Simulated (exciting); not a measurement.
# MgBr2: the Br K edge from the Bethe–Salpeter equation, part 3 of 3

Wanted: the near-edge spectrum and the bound core excitons at the Br K edge of MgBr2.

exciting sodium; X-ray absorption, core-level Bethe-Salpeter equation, exchange and statically screened direct term, Tamm-Dancoff, all-electron LAPW+lo LDA.

So far. Step 7 (Direct term alone): Maxima (height): 0.0 eV (0.99), 2.4 eV (1.00) and 13.2 eV (0.54). The spectrum is that of the singlet run within 1 %. Step 8 (A changed run): Wall time by task: scrgeneigvec 3.9 s, scrwritepmat 2.3 s, screen 34 s, scrcoulint 2.5 min, bse 12 s.

The database entry behind the starting cell has ideal inner coordinates that were not refined, so it need not match the best structure at ambient conditions.

## (9) Coarser mesh

Changed against the first singlet run: k mesh from 5×5×2 to 3×3×1.

input.xml reads:

```
<input>
  <title>MgBr2</title>
  <structure speciespath="." autormt="false" epslat="1.0e-5">
    <crystal>
      <basevect>7.1998565335 0.0000000000 0.0000000000</basevect>
      <basevect>-3.5999282668 6.2352586616 0.0000000000</basevect>
      <basevect>0.0000000000 0.0000000000 11.8296855380</basevect>
    </crystal>
    <species speciesfile="Br.xml" rmt="2.300">
      <atom coord="0.6666666667 0.3333333333 0.7500000000"/>
      <atom coord="0.3333333333 0.6666666667 0.2500000000"/>
    </species>
    <species speciesfile="Mg.xml" rmt="2.300">
      <atom coord="0.0000000000 0.0000000000 0.0000000000"/>
    </species>
  </structure>
  <groundstate do="skip" xctype="LDA_PW" ngridk="5 5 2" rgkmax="7" gmaxvr="14" nempty="8" swidth="0.001" maxscl="100" epsengy="1e-5"/>
  <xs xstype="BSE" ngridk="3 3 1" ngridq="3 3 1" vkloff="0.097 0.273 0.493" rgkmax="7" nempty="32" gqmax="3" lmaxapwwf="5" lmaxemat="2" broad="0.04630" tevout="true">
    <energywindow intv="487.868 489.485" points="439"/>
    <screening screentype="full" nempty="55"/>
    <BSE xas="true" xasspecies="1" xasatom="1" xasedge="K" bsetype="singlet" nstlxas="1 28"/>
    <qpointset>
      <qpoint>0 0 0</qpoint>
    </qpointset>
    <plan>
      <doonly task="xsgeneigvec"/>
      <doonly task="writepmatxs"/>
      <doonly task="scrgeneigvec"/>
      <doonly task="scrwritepmat"/>
      <doonly task="screen"/>
      <doonly task="scrcoulint"/>
      <doonly task="exccoulint"/>
    </plan>
  </xs>
</input>
```

input.xml for the last start (plan only) reads:

```
  <plan>
    <doonly task="bse"/>
  </plan>
```

Launch:

```bash
$ OMP_NUM_THREADS=1 mpirun -n 4 exciting
$ OMP_NUM_THREADS=4 exciting
```

Numbers of over 12 decimals in the logs are rounded to 6 here.

The log of the run:

```text
| EXCITING SODIUM started for task xsgeneigvec ( 301)                          =
One-shot GS runs for BSE calculations
One-shot GS runs for k+qmt/2 grids
Info(xsgeneigvec): Generating eigenvectors for Q-point      1
Info(xsgeneigvec): Generation of eigenvectors finished
| EXCITING SODIUM started for task writepmatxs ( 320)                          =
Info(writepmatxs): Momentum matrix elements finished
| EXCITING SODIUM started for task scrgeneigvec ( 401)                         =
One-shot GS runs for BSE calculations
One-shot GS runs for k+qmt/2 grids
[...]
Info(setup_bse_block): Setting up RR part of hamiltonian
Info(setup_bse_block): Singlet spin state
Info(bse): Diagonalizing RR Hamiltonian (TDA)
Info(bse): Invoking Lapack routine ZHEEVR
       504 eigen solutions found in the interval:
         i1=       1 i2=     504
Info(bse): Writing excition energies and oscillator strengths to text file.
Info(makespectrum_dist): Making spectrum using formula for coupling with time reversed AR basis.
Info(makespectrum_dist): Using formalism for vanishing momentum transfer.
Info(writederived): Writing quantities derived from the macroscopic dielectric function.
Info(bselauncher): Spectrum finished for iqmt=  1
Info(bselauncher): All done for BSE type singlet
```

The job ended after 2.2 min (4 MPI ranks of Arm Neoverse V1, shared host).

Wall time by task: xsgeneigvec 2.8 s, writepmatxs 3.1 s, scrgeneigvec 1.8 s, scrwritepmat 2.3 s, screen 8.5 s, scrcoulint 8.6 s, exccoulint 1.7 min, bse 0.72 s.

These settings are cheaper. The spectrum differs from the singlet run by 6 % r.m.s. The highest maximum lies at 3.6 eV (1.00), against 2.4 eV (1.00). The first bright state moves from -0.73 to -0.63 eV. The lowest bare transition of this run lies at 1.10 eV, against 0.82. A coarse mesh samples few band energies, and it inflates the long-range part of the attraction.

```tsv
E (eV)	first run	this run
-11.0	0.03	0.03
-10.0	0.03	0.03
-9.0	0.04	0.04
-8.0	0.05	0.05
-7.0	0.06	0.06
-6.0	0.07	0.07
-5.0	0.10	0.10
-4.0	0.14	0.14
-3.0	0.22	0.22
-2.0	0.39	0.39
-1.0	0.75	0.76
0.0	0.99	1.00
1.0	0.96	0.89
2.0	0.99	0.89
3.0	0.99	0.97
4.0	0.95	0.99
5.0	0.87	0.90
6.0	0.71	0.76
7.0	0.57	0.61
8.0	0.51	0.54
9.0	0.51	0.48
10.0	0.49	0.48
11.0	0.48	0.50
12.0	0.50	0.51
13.0	0.54	0.49
14.0	0.52	0.48
15.0	0.48	0.50
16.0	0.45	0.52
17.0	0.43	0.46
18.0	0.40	0.39
```

## (10) From independent particles to the full kernel

```tsv
level	curve passes 0.15 (eV)	highest maximum (eV)	its height
IP	-0.8	6.5	0.88
RPA	-0.8	6.5	0.88
direct only	-3.8	2.4	1.00
singlet	-3.8	2.4	1.00
```

```tsv
E (eV)	IP	RPA	direct only	singlet
-11.0	0.02	0.02	0.03	0.03
-10.0	0.02	0.02	0.03	0.03
-9.0	0.02	0.02	0.04	0.04
-8.0	0.03	0.03	0.05	0.05
-7.0	0.03	0.03	0.06	0.06
-6.0	0.03	0.03	0.07	0.07
-5.0	0.04	0.04	0.10	0.10
-4.0	0.05	0.05	0.14	0.14
-3.0	0.07	0.07	0.22	0.22
-2.0	0.09	0.09	0.39	0.39
-1.0	0.14	0.14	0.75	0.75
0.0	0.23	0.23	0.99	0.99
1.0	0.41	0.41	0.96	0.96
2.0	0.58	0.58	0.99	0.99
3.0	0.66	0.66	0.99	0.99
4.0	0.77	0.77	0.95	0.95
5.0	0.83	0.83	0.87	0.87
6.0	0.87	0.87	0.71	0.71
7.0	0.85	0.85	0.57	0.57
8.0	0.73	0.73	0.51	0.51
9.0	0.64	0.64	0.51	0.51
10.0	0.60	0.60	0.49	0.49
11.0	0.57	0.57	0.48	0.48
12.0	0.54	0.54	0.50	0.50
13.0	0.57	0.57	0.54	0.54
14.0	0.63	0.63	0.52	0.52
15.0	0.65	0.65	0.48	0.48
16.0	0.63	0.63	0.45	0.45
17.0	0.62	0.62	0.43	0.43
18.0	0.62	0.62	0.40	0.40
```

## (11) Results

| Item | Value |
| --- | --- |
| absorber and edge | Br K, atom 1 |
| surroundings | nearest neighbours 3 Mg at 2.70 Å (site symmetry 3m) |
| first bright state | -0.73 eV from the Kohn–Sham onset, on this mesh |
| highest maximum | 2.4 eV |
| cost of the BSE run | 12 min on 4 MPI ranks of Arm Neoverse V1, shared host; the last task ran on as many threads |

In words: Is a core exciton bound? Yes on this mesh: the first bright state (over 5 % of the brightest) lies at -0.73 eV from the Kohn–Sham onset and at -1.55 eV from the lowest bare transition of its own mesh. Exchange alone changes the independent-particle spectrum by 0.0 % r.m.s. Leaving exchange out of the full kernel changes the spectrum by 0.0 % r.m.s. With 50 k points the binding energies are rough, and fine structure above the first lines is partly noise of the mesh. Exchange and the short-range direct term aren't converged in the kernel cutoff. The zero comes from the unshifted 5×5×2 ground-state mesh; it is exact only where the band minimum lies on that mesh. The Kohn–Sham onset, 13288 eV, is no photon energy: the scale needs a rigid shift. Bands and screening come from semilocal DFT, whose small gap overscreens. Vibrations and energy-dependent lifetimes are left out. The structure is a published determination, not relaxed.

[Banner, clock and machine lines of the logs are left out without a mark of their own.]

[Logs are printed without paths, hosts, clocks, repeated set-up lines and the standing remarks that a program may print on its own settings, such as how far it seeks lower states.]

[Hosts, paths, dates, database ids (printed as entryN), source tags and the programs' standing remarks are cut or masked in the printed files.]
